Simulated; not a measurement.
# Li2MnBr4: which magnetic order is lowest

Does Li2MnBr4 prefer parallel or opposed moments?

Calculated with an electronic-structure code; PBE with U = 4 eV on Mn d; plane-wave spin-polarised DFT, collinear, default PAW files, self-consistent single point.

## Step 1: Set-up

Symmetry: Imm2, No. 44, orthorhombic system. The conventional cell has a = 5.534 Å, b = 10.947 Å, c = 5.539 Å, α = 90.00°, β = 90.00°, γ = 90.00°. Nearest to Li lie 6 Br at 2.72 to 2.78 Å. Nearest to Mn lie 6 Br at 2.60 to 2.83 Å. Br has 1 Mn at 2.60 Å and 4 Li at 2.77 to 2.78 Å nearest. Br has 2 Mn at 2.71 to 2.83 Å and 2 Li at 2.72 Å nearest. Nearest to Br lie 2 Li at 2.75 Å and 2 Mn at 2.77 Å. Farther neighbours and most contacts between anions are not listed.

Coordinates:

```cif
data_structure
_symmetry_space_group_name_H-M 'Imm2'
_symmetry_Int_Tables_number 44
_cell_length_a 5.5344
_cell_length_b 10.9469
_cell_length_c 5.5393
_cell_angle_alpha 90.000
_cell_angle_beta 90.000
_cell_angle_gamma 90.000
_cell_volume 335.60
loop_
_atom_site_label
_atom_site_type_symbol
_atom_site_symmetry_multiplicity
_atom_site_Wyckoff_symbol
_atom_site_fract_x
_atom_site_fract_y
_atom_site_fract_z
_atom_site_occupancy
Li1 Li 4 d 0.00000 0.25158 0.50560 1
Mn1 Mn 2 b 0.50000 0.00000 0.49220 1
Br1 Br 4 d 0.00000 0.26233 0.00458 1
Br2 Br 2 b 0.50000 0.00000 0.00288 1
Br3 Br 2 a 0.00000 0.00000 0.50131 1
```

## Step 2: Order 1, typed as ferro +

The first start has every moment pointing the same way.

input.yaml

```yaml
crystal:
  lattice:
    - [-2.767214, 5.473449, 2.769659]
    - [2.767214, -5.473449, 2.769659]
    - [2.767214, 5.473449, -2.769659]
  atoms:
    - { symbol: Li, position: [0.757182, 0.505602, 0.25158] }
    - { symbol: Li, position: [0.254022, 0.505602, 0.74842] }
    - { symbol: Mn, position: [0.492197, 0.992197, 0.5], spin: 4.5 }
    - { symbol: Br, position: [0.266911, 0.004581, 0.26233] }
    - { symbol: Br, position: [0.742251, 0.004581, 0.73767] }
    - { symbol: Br, position: [0.002878, 0.502878, 0.5] }
    - { symbol: Br, position: [0.501307, 0.501307, 0.0] }
magnetization:
  spin_polarized: true
kpoints:
  mp_grid: { grid: [8, 8, 8] }
hamiltonian:
  xc: pbe
  hubbard:
    sites: [{ species: Mn, l: d, u_eff: 4.0 }]
    projectors: ortho-atomic
scf:
  occupations: { method: fermi_dirac, width: 0.1 }
checkpoint:
  write: ground.run
  compress: false
  write_wavefunctions: false
  write_every: 100000
```

The run is started by

```
dft run input.yaml --threads 4 --pin off --max-ram 8192MiB --backend cpu --events-out ev --progress --plain --runs-dir out
```

Numbers of over 12 decimals in the logs are rounded to 6 here.

The program printed:

```text
Engine: dft, x86_64-unknown-linux-gnu
Pseudopotentials: kind: paw
Pseudopotential: Li, paw, valence charge 3, recommended cutoff 420 eV (normal), Li.paw
Pseudopotential: Mn, paw, valence charge 15, recommended cutoff 420 eV (normal), Mn.paw
Pseudopotential: Br, paw, valence charge 7, recommended cutoff 420 eV (normal), Br.paw
Functional definition: PBE
  parameter kappa = 0.804
  parameter beta = 0.066725
  exchange = pbe_x(kappa = kappa, mu = beta*pi^2/3)
  correlation = pbe_c(beta = beta)
Crystal: 7 atoms, lattice volume = 167.799 Å³
Basis set: ecut = 420 eV, 3291 PW (Γ)
Bands: 34, of which v1, the nominal top of the filled ones, is band 25 counted from 1 (24 counted from 0)
Symmetry: 4 space group operations
Space group: Imm2 (ITA 44), of the structure as read, at distance tolerance 5.5e-5 Å
Magnetic group: BNS 44.229 (UNI 327), of the structure as read, at distance tolerance 5.5e-5 Å
k-points: 95 of 512 (time reversal used)
Non-local potential: Li, projectors of the file, l = 0: 3, l = 1: 2, l = 2: 1
Non-local potential: Mn, projectors of the file, l = 0: 3, l = 1: 2, l = 2: 3, l = 3: 1
Non-local potential: Br, projectors of the file, l = 0: 2, l = 1: 2, l = 2: 2
PAW form: soft (Blöchl's): semilocal exchange-correlation on the pseudo side does not see the compensation charge
PAW one-centre angular grid: Li, 110 points (default); XC on 64 Gauss nodes
PAW one-centre angular grid: Mn, 590 points (default); XC on 64 Gauss nodes
PAW one-centre angular grid: Br, 110 points (default); XC on 64 Gauss nodes
Initial density: superposition of atomic densities (chi_scale 0.1, normalization cell, long waves kept (reshape's long-wave potential 0.03 eV rms))
Starting moments: Σ|m| = 4.5 μB on 1 of 7 sites
Initial wavefunctions: pseudopotential atomic-orbital guess
Functional: x = pbe(κ = 0.804, μ = 0.219515), c = pbe(β = 0.066725)
SCF iter   1: F=—  HF=-15462.358120 eV  |F-HF|=—  |Δ(HF+E_count)|=         —  Δρ=2.81e-1 (↑6.58e-2 ↓2.81e-1)  dr2=2.52e2  dr2_m=1.89e1  M=0.767 μB ∫|m|=0.796 μB  β_m=0.30  ethr=3.10e-3  ⟨swp⟩=9.1  Hψ=34167  notcnv=0  defer=12
preconditioner: auto → Kerker (q_TF=auto, 2.222 Å⁻¹)  [metal: Δε(μ)=0.001 eV  Ē_g=10.487 eV  σ=0.100 eV  W_gap=0.00  n_scr=30 (ndim 8)  ℏωp=17.4 eV  f_vac=0.011  D(μ)=8.64/eV (n_scr^D=68)]
spin=Collinear: Kerker preconditioning applied to the charge; magnetization (m = ρ↑ − ρ↓) channel mixes plain (no charge-response kernel on spin).
SCF iter   2: F=—  HF=-15450.825322 eV  |F-HF|=—  |Δ(HF+E_count)|=    1.15e1  Δρ=7.49e-2 (↑4.11e-2 ↓7.49e-2)  dr2=1.23e1  dr2_m=1.20e0  M=5.000 μB ∫|m|=5.004 μB  β_m=1.00  ethr=3.10e-3  ⟨swp⟩=5.5  Hψ=20759  notcnv=0  defer=407
preconditioner: auto → Resta (q_TF=auto, 2.222 Å⁻¹)  ε∞=3.6  [insulator: Δε(μ)=1.048 eV  Ē_g=10.827 eV  σ=0.100 eV  W_gap=0.98  n_scr=30 (ndim 8)  ℏωp=17.4 eV  f_vac=0.004  D(μ)=0.00/eV (n_scr^D=0)  ε∞_Penn≈3.6]
spin=Collinear: Resta preconditioning applied to the charge; magnetization (m = ρ↑ − ρ↓) channel mixes plain (no charge-response kernel on spin).
SCF iter   3: F=—  HF=-15448.451579 eV  |F-HF|=—  |Δ(HF+E_count)|=    2.37e0  Δρ=3.65e-2 (↑1.87e-2 ↓3.65e-2)  dr2=3.58e0  dr2_m=1.51e-1  M=5.000 μB ∫|m|=5.029 μB  β_m=1.00  ethr=3.10e-3  ⟨swp⟩=4.6  Hψ=16816  notcnv=0  defer=271
SCF iter   4: F=—  HF=-15447.886159 eV  |F-HF|=—  |Δ(HF+E_count)|=   5.65e-1  Δρ=1.25e-2 (↑7.55e-3 ↓1.25e-2)  dr2=2.75e-1  dr2_m=1.22e-1  M=5.000 μB ∫|m|=5.024 μB  β_m=0.30  ethr=3.10e-3  ⟨swp⟩=3.4  Hψ=14945  notcnv=0  defer=402
Mixer restart at iter 4: flushing history
spin-set hold released at iteration 4 (site moments contracting): the magnetisation degrees of freedom join the quasi-Newton model from the next iteration; the mixer history was flushed
SCF iter   5: F=—  HF=-15448.235882 eV  |F-HF|=—  |Δ(HF+E_count)|=   3.50e-1  Δρ=8.97e-3 (↑6.92e-3 ↓8.97e-3)  dr2=1.27e-1  dr2_m=8.03e-2  M=5.000 μB ∫|m|=5.021 μB  β_m=0.65  ethr=5.61e-4  ⟨swp⟩=2.5  Hψ=9446  notcnv=0  defer=414
SCF iter   6: F=—  HF=-15448.612736 eV  |F-HF|=—  |Δ(HF+E_count)|=   3.77e-1  Δρ=1.61e-3 (↑8.85e-4 ↓1.61e-3)  dr2=8.23e-3  dr2_m=2.49e-4  M=5.000 μB ∫|m|=5.020 μB  β_m=0.62  ethr=2.60e-4  ⟨swp⟩=2.9  Hψ=13611  notcnv=0  defer=438
SCF iter   7: F=—  HF=-15448.611668 eV  |F-HF|=—  |Δ(HF+E_count)|=   1.07e-3  Δρ=6.94e-4 (↑6.94e-4 ↓3.77e-4)  dr2=1.02e-3  dr2_m=2.87e-4  M=5.000 μB ∫|m|=5.020 μB  β_m=0.76  ethr=1.68e-5  ⟨swp⟩=2.1  Hψ=12065  notcnv=0  defer=440
SCF iter   8: F=—  HF=-15448.612332 eV  |F-HF|=—  |Δ(HF+E_count)|=   6.64e-4  Δρ=1.02e-4 (↑1.02e-4 ↓1.02e-4)  dr2=1.39e-4  dr2_m=3.49e-7  M=5.000 μB ∫|m|=5.020 μB  β_m=0.88  ethr=2.08e-6  ⟨swp⟩=2.0  Hψ=10648  notcnv=0  defer=440
SCF iter   9: F=—  HF=-15448.612468 eV  |F-HF|=—  |Δ(HF+E_count)|=   1.36e-4  Δρ=3.20e-5 (↑3.20e-5 ↓2.94e-5)  dr2=1.45e-5  dr2_m=2.41e-8  M=5.000 μB ∫|m|=5.020 μB  β_m=0.94  ethr=2.84e-7  ⟨swp⟩=2.0  Hψ=8314  notcnv=0  defer=440
SCF iter  10: F=—  HF=-15448.612484 eV  |F-HF|=—  |Δ(HF+E_count)|=   1.61e-5  Δρ=8.02e-6 (↑8.02e-6 ↓7.53e-6)  dr2=7.14e-7  dr2_m=2.47e-9  M=5.000 μB ∫|m|=5.019 μB  β_m=0.97  ethr=2.96e-8  ⟨swp⟩=2.0  Hψ=8914  notcnv=0  defer=441
SCF iter  11: F=-15448.612485 eV  HF=-15448.612485 eV  |F-HF|=5.70e-8  |Δ(HF+E_count)|=   7.61e-7  Δρ=2.37e-6 (↑2.37e-6 ↓2.10e-6)  dr2=5.30e-8  dr2_m=3.36e-10  M=5.000 μB ∫|m|=5.019 μB  ethr=2.04e-10  ⟨swp⟩=12.0  Hψ=29372  notcnv=0
SCF 1 converged in 11 iterations: F = -15448.612485 eV  dr2 = 5.30e-8
  greatest PAW one-centre occupation: 1.003 electrons in one spin orbital (limit 2), on the Mn atom at site 2 (counted from 0), in its partial waves of l = 1
SCF converged after 11 iterations
Magnetization: 5.0000 μB (27.0000 up, 22.0000 down)
Absolute magnetization: 5.0196 μB (∫|ρ↑−ρ↓|, with the PAW one-centre terms)
Spin contamination: 0.0117 ħ² per cell (⟨S²⟩ above its minimum at these occupations)
Per-site moments (μB) at R_I (Å): [(0.00167907, 1.121781), (0.00167907, 1.121781), (4.526349, 1.073595), (0.014042, 1.073595), (0.014042, 1.073595), (0.030742, 1.118079), (0.031342, 1.136076)]
Free energy (F): -15448.612485 eV
Harris-Foulkes:  -15448.612485 eV  (|F-HF|=5.70e-8)
Internal energy: -15448.612485 eV  (E = F + TS)
E sigma→0 (E₀):  -15448.612485 eV
Entropy (-TS):   -0.000000 eV (-0.000 meV/atom)
Fermi energy:    4.920319 eV
--- Per-component energies (eV) ---
  E_band       = -644.172925
  E_kinetic    = 874.170346
  E_local      = -4288.824192  (includes V_loc(G=0)·N_el)
  E_nonlocal   = 469.009349
  E_hartree    = 1638.283409
  E_xc         = -1190.465466
  E_vxc        = -583.695178  (∫ρ·V_xc dr)
  E_hubbard    = 0.502664  (on-site DFT+U / exact-exchange correction)
  E_vhub       = -9.486241  (the Hubbard potential's part of the band-sum identity)
  E_paw        = -10336.286690  (= ΣΔE_a)
  E_vpaw       = -381.916076  (= ΣTr[D̂ρ^β])
  E_aug_tail   = 0.000026  (compensation charges beyond the density's cutoff)
  E_ewald      = -2615.001932
  E_smearing   = -0.000000  (= −TS)
  E_closure    = -0.000000  (closes the sum)
  Σ components = -15448.612485   (vs F -15448.612485, Δ=0.00e0)
Occupation matrices written to <dir>
```

Run time: 27 s. Hardware: 4 threads of Intel Xeon Platinum 8559C (Emerald Rapids), shared host; peak memory 1.2 GiB; 1.7 min of CPU time.

Site moment by atom:

```tsv
atom	site moment (μB)
Li1	0.00
Li2	0.00
Mn3	4.53
Br4	0.01
Br5	0.01
Br6	0.03
Br7	0.03
```

The run ends ferromagnetic, with moments up to 4.53 μB.

## Step 3: Order 2, typed as antiferro q=(0,0,1/2) +−

Wavevectors q are in fractions of the reciprocal vectors of the first cell as typed.

Now an order with opposed moments, at the same cutoff and smearing.

The shells start from the occupation matrices of the lowest run so far, in the hope that the orders share one orbital state.

This order needs a doubled cell of 14 atoms.

input.yaml

```yaml
crystal:
  lattice:
    - [-2.767214, 5.473449, 2.769659]
    - [2.767214, -5.473449, 2.769659]
    - [5.534428, 10.946898, -5.539318]
  atoms:
    - { symbol: Li, position: [0.757182, 0.505602, 0.12579] }
    - { symbol: Li, position: [0.757182, 0.505602, 0.62579] }
    - { symbol: Li, position: [0.254022, 0.505602, 0.37421] }
    - { symbol: Li, position: [0.254022, 0.505602, 0.87421] }
    - { symbol: Mn, position: [0.492197, 0.992197, 0.25], spin: 4.5 }
    - { symbol: Mn, position: [0.492197, 0.992197, 0.75], spin: -4.5 }
    - { symbol: Br, position: [0.266911, 0.004581, 0.131165] }
    - { symbol: Br, position: [0.266911, 0.004581, 0.631165] }
    - { symbol: Br, position: [0.742251, 0.004581, 0.368835] }
    - { symbol: Br, position: [0.742251, 0.004581, 0.868835] }
    - { symbol: Br, position: [0.002878, 0.502878, 0.25] }
    - { symbol: Br, position: [0.002878, 0.502878, 0.75] }
    - { symbol: Br, position: [0.501307, 0.501307, 0.0] }
    - { symbol: Br, position: [0.501307, 0.501307, 0.5] }
magnetization:
  spin_polarized: true
kpoints:
  mp_grid: { grid: [8, 8, 4] }
hamiltonian:
  xc: pbe
  hubbard:
    occupation_matrices:
      a2_more:
        matrix:
          - [0.9953, 0.0, 0.0, -0.0006, 0.0]
          - [0.0, 0.998, 0.0, 0.0, 0.0]
          - [0.0, 0.0, 0.998, 0.0, 0.0]
          - [-0.0006, 0.0, 0.0, 0.9947, 0.0]
          - [0.0, 0.0, 0.0, 0.0, 0.998]
      a2_less:
        matrix:
          - [0.0847, 0.0, 0.0, 0.0173, 0.0]
          - [0.0, 0.0225, 0.0, 0.0, 0.0]
          - [0.0, 0.0, 0.0235, 0.0, 0.0]
          - [0.0173, 0.0, 0.0, 0.1049, 0.0]
          - [0.0, 0.0, 0.0, 0.0, 0.0231]
    sites:
      - { site: 4, l: d, u_eff: 4.0, starting_ns: [{ spin: up, occupation_matrix: a2_more }, { spin: down, occupation_matrix: a2_less }] }
      - { site: 5, l: d, u_eff: 4.0, starting_ns: [{ spin: up, occupation_matrix: a2_less }, { spin: down, occupation_matrix: a2_more }] }
    projectors: ortho-atomic
scf:
  occupations: { method: fermi_dirac, width: 0.1 }
  lower_state_search: "off"
checkpoint:
  write: ground.run
  compress: false
  write_wavefunctions: false
  write_every: 100000
output:
  write_density: true
  write_potential: true
  elf: true
  volumetric_format: npy
```

The program printed:

```text
[...]
Crystal: 14 atoms, lattice volume = 335.599 Å³
Basis set: ecut = 420 eV, 6585 PW (Γ)
Bands: 68, of which v1, the nominal top of the filled ones, is band 49 counted from 1 (48 counted from 0)
Symmetry: 2 space group operations
[...]
k-points: 78 of 256 (time reversal used)
[...]
Starting moments: Σ|m| = 9 μB on 2 of 14 sites
Starting magnetic order: antiferromagnet; a translation exchanges its spin sublattices: spin-degenerate at every k-point
[...]
SCF iter   1: F=—  HF=-30924.692881 eV  |F-HF|=—  |Δ(HF+E_count)|=         —  Δρ=2.04e-1 (↑2.04e-1 ↓2.04e-1)  dr2=5.05e2  dr2_m=3.81e1  M=0.000 μB ∫|m|=1.480 μB  β_m=0.30  ethr=3.10e-3  ⟨swp⟩=8.2  Hψ=25200  notcnv=0  defer=384
[...]
SCF iter  11: F=-30897.246385 eV  HF=-30897.246385 eV  |F-HF|=6.56e-8  |Δ(HF+E_count)|=   1.20e-6  Δρ=2.10e-6 (↑2.10e-6 ↓2.10e-6)  dr2=7.66e-8  dr2_m=8.05e-10  M=0.000 μB ∫|m|=9.911 μB  ethr=1.02e-10  ⟨swp⟩=15.6  Hψ=34403  notcnv=0
SCF 1 converged in 11 iterations: F = -30897.246385 eV  dr2 = 7.66e-8
[...]
SCF converged after 11 iterations
Magnetization: 0.0000 μB (49.0000 up, 49.0000 down)
Absolute magnetization: 9.9125 μB (∫|ρ↑−ρ↓|, with the PAW one-centre terms)
[...]
Per-site moments (μB) at R_I (Å): [(0.000775442, 1.121781), (-0.000775442, 1.121781), (0.000775442, 1.121781), (-0.000775442, 1.121781), (4.510383, 1.073595), (-4.510383, 1.073595), (0.010874, 1.073595), (-0.010874, 1.073595), (0.010874, 1.073595), (-0.010874, 1.073595), (0.026788, 1.118079), (-0.026788, 1.118079), (1.9970927425428148e-16, 1.136076), (-2.116474288877896e-16, 1.136076)]
Free energy (F): -30897.246385 eV
[...]
Internal energy: -30897.246385 eV  (E = F + TS)
E sigma→0 (E₀):  -30897.246385 eV
Entropy (-TS):   -0.000000 eV (-0.000 meV/atom)
Fermi energy:    4.899697 eV
[...]
--- Specified on-site occupations, and those of the state reported ---
  electrons in the specified blocks: 10.4854 specified, 10.5075 found
  site 5 (l=d) ↑: largest change of an orbital's occupation 0.0090; electrons 0.2587 specified, 0.2675 found; spectral distance 0.0062
  site 4 (l=d) ↓: largest change of an orbital's occupation 0.0090; electrons 0.2587 specified, 0.2675 found; spectral distance 0.0062
[...]
--- Band table (eV; the first three rows and the last of 156) ---
  k-point 0 ↑: bands = [... 45 lower, 2.4869, 2.5055, 2.7084, 2.7193, 6.4411, 6.8386, 7.0864, 7.1146, ... 15 higher]
  k-point 1 ↑: bands = [... 45 lower, 2.3807, 2.4550, 2.6780, 2.7338, 6.6472, 6.8651, 7.0942, 7.1149, ... 15 higher]
  k-point 2 ↑: bands = [... 45 lower, 2.4511, 2.4977, 2.5969, 2.7768, 6.7836, 7.0912, 7.1155, 7.1899, ... 15 higher]
  k-point 77 ↓: bands = [... 45 lower, 2.3265, 2.4600, 2.4690, 2.9180, 6.7880, 7.0351, 7.1085, 7.1512, ... 15 higher]
Occupation matrices written to <dir>
```

Run time: 61 s. Hardware: 4 threads; peak memory 2.7 GiB; 4 min of CPU time.

Site moment by atom:

```tsv
atom	site moment (μB)
Li1	0.00
Li2	0.00
Li3	0.00
Li4	0.00
Mn5	4.51
Mn6	-4.51
Br7	0.01
Br8	-0.01
Br9	0.01
Br10	-0.01
Br11	0.03
Br12	-0.03
Br13	0.00
Br14	0.00
```

The run ends antiferromagnetic, with moments up to 4.51 μB, 1.53 meV an atom below the first run in free energy.

## Step 4: Run 3 (antiferro q=(0,1/2,1/2) +−)

A self-consistent run from these starting moments shows which magnetic state they lead to.

To compare like with like, the orbital state of the lowest run so far is carried over.

The cell is doubled to 14 atoms to hold this order.

This run holds the same structure in another cell (b 6.730 → 13.459 Å, c 13.459 → 5.534 Å, α 131.4 → 65.7°, β 71.2 → 114.3°).

input.yaml

```yaml
crystal:
  lattice:
    - [-2.767214, 5.473449, 2.769659]
    - [5.534428, -10.946898, 5.539318]
    - [5.534428, 0.0, 0.0]
  atoms:
    - { symbol: Li, position: [0.757182, 0.127011, 0.25158] }
    - { symbol: Li, position: [0.757182, 0.627011, 0.25158] }
    - { symbol: Li, position: [0.254022, 0.878591, 0.74842] }
    - { symbol: Li, position: [0.254022, 0.378591, 0.74842] }
    - { symbol: Mn, position: [0.492197, 0.2460985, 0.5], spin: 4.5 }
    - { symbol: Mn, position: [0.492197, 0.7460985, 0.5], spin: -4.5 }
    - { symbol: Br, position: [0.266911, 0.8711255, 0.26233] }
    - { symbol: Br, position: [0.266911, 0.3711255, 0.26233] }
    - { symbol: Br, position: [0.742251, 0.6334555, 0.73767] }
    - { symbol: Br, position: [0.742251, 0.1334555, 0.73767] }
    - { symbol: Br, position: [0.002878, 0.001439, 0.5] }
    - { symbol: Br, position: [0.002878, 0.501439, 0.5] }
    - { symbol: Br, position: [0.501307, 0.2506535, 0.0] }
    - { symbol: Br, position: [0.501307, 0.7506535, 0.0] }
magnetization:
  spin_polarized: true
kpoints:
  mp_grid: { grid: [8, 4, 8] }
hamiltonian:
  xc: pbe
  hubbard:
    occupation_matrices:
      a2_more:
        matrix:
          - [0.9952, 0.0, 0.0, -0.0004, 0.0]
          - [0.0, 0.998, 0.0, 0.0, 0.0]
          - [0.0, 0.0, 0.998, 0.0, 0.0]
          - [-0.0004, 0.0, 0.0, 0.9941, 0.0]
          - [0.0, 0.0, 0.0, 0.0, 0.998]
      a2_less:
        matrix:
          - [0.0858, 0.0, 0.0, 0.0137, 0.0]
          - [0.0, 0.0228, 0.0, 0.0, 0.0]
          - [0.0, 0.0, 0.0234, 0.0, 0.0]
          - [0.0137, 0.0, 0.0, 0.1123, 0.0]
          - [0.0, 0.0, 0.0, 0.0, 0.0232]
    sites:
      - { site: 4, l: d, u_eff: 4.0, starting_ns: [{ spin: up, occupation_matrix: a2_more }, { spin: down, occupation_matrix: a2_less }] }
      - { site: 5, l: d, u_eff: 4.0, starting_ns: [{ spin: up, occupation_matrix: a2_less }, { spin: down, occupation_matrix: a2_more }] }
    projectors: ortho-atomic
scf:
  occupations: { method: fermi_dirac, width: 0.1 }
  lower_state_search: "off"
checkpoint:
  write: ground.run
  compress: false
  write_wavefunctions: false
  write_every: 100000
```

The program printed:

```text
[...]
Crystal: 14 atoms, lattice volume = 335.599 Å³
Basis set: ecut = 420 eV, 6585 PW (Γ)
Bands: 68, of which v1, the nominal top of the filled ones, is band 49 counted from 1 (48 counted from 0)
Symmetry: 2 space group operations
[...]
k-points: 78 of 256 (time reversal used)
[...]
Starting moments: Σ|m| = 9 μB on 2 of 14 sites
[...]
Free energy (F): -30897.246287 eV
[...]
Internal energy: -30897.246287 eV  (E = F + TS)
E sigma→0 (E₀):  -30897.246287 eV
Entropy (-TS):   -0.000000 eV (-0.000 meV/atom)
Fermi energy:    4.904801 eV
[...]
--- Specified on-site occupations, and those of the state reported ---
  electrons in the specified blocks: 10.5016 specified, 10.5073 found
[...]
Occupation matrices written to <dir>
[key lines of the parts left out:]
SCF converged after 11 iterations
Magnetization: 0.0000 μB (49.0000 up, 49.0000 down)
```

Wall time 61 s (4 threads); peak memory 2.7 GiB; 3.8 min of CPU time.

Site moment by atom:

```tsv
atom	site moment (μB)
Li1	0.00
Li2	0.00
Li3	0.00
Li4	0.00
Mn5	4.51
Mn6	-4.51
Br7	-0.01
Br8	0.01
Br9	-0.01
Br10	0.01
Br11	0.00
Br12	0.00
Br13	0.03
Br14	-0.03
```

The run ends antiferromagnetic, with moments up to 4.51 μB, 1.52 meV an atom below the first run in free energy.

[end of part 1 of 2]

[Logs and program files are shortened in this print: banners, set-up blocks, solver, clock and traceback lines can be left out without a mark of their own.]

[Logs are printed without paths, hosts, clocks, repeated set-up lines and the standing remarks that a program may print on its own settings, such as how far it seeks lower states.]

[Hosts, paths, dates, database ids (printed as entryN), source tags and the programs' standing remarks are cut or masked in the printed files.]

[Where a cell is said to come from a database of computed structures, the database is the Materials Project.]
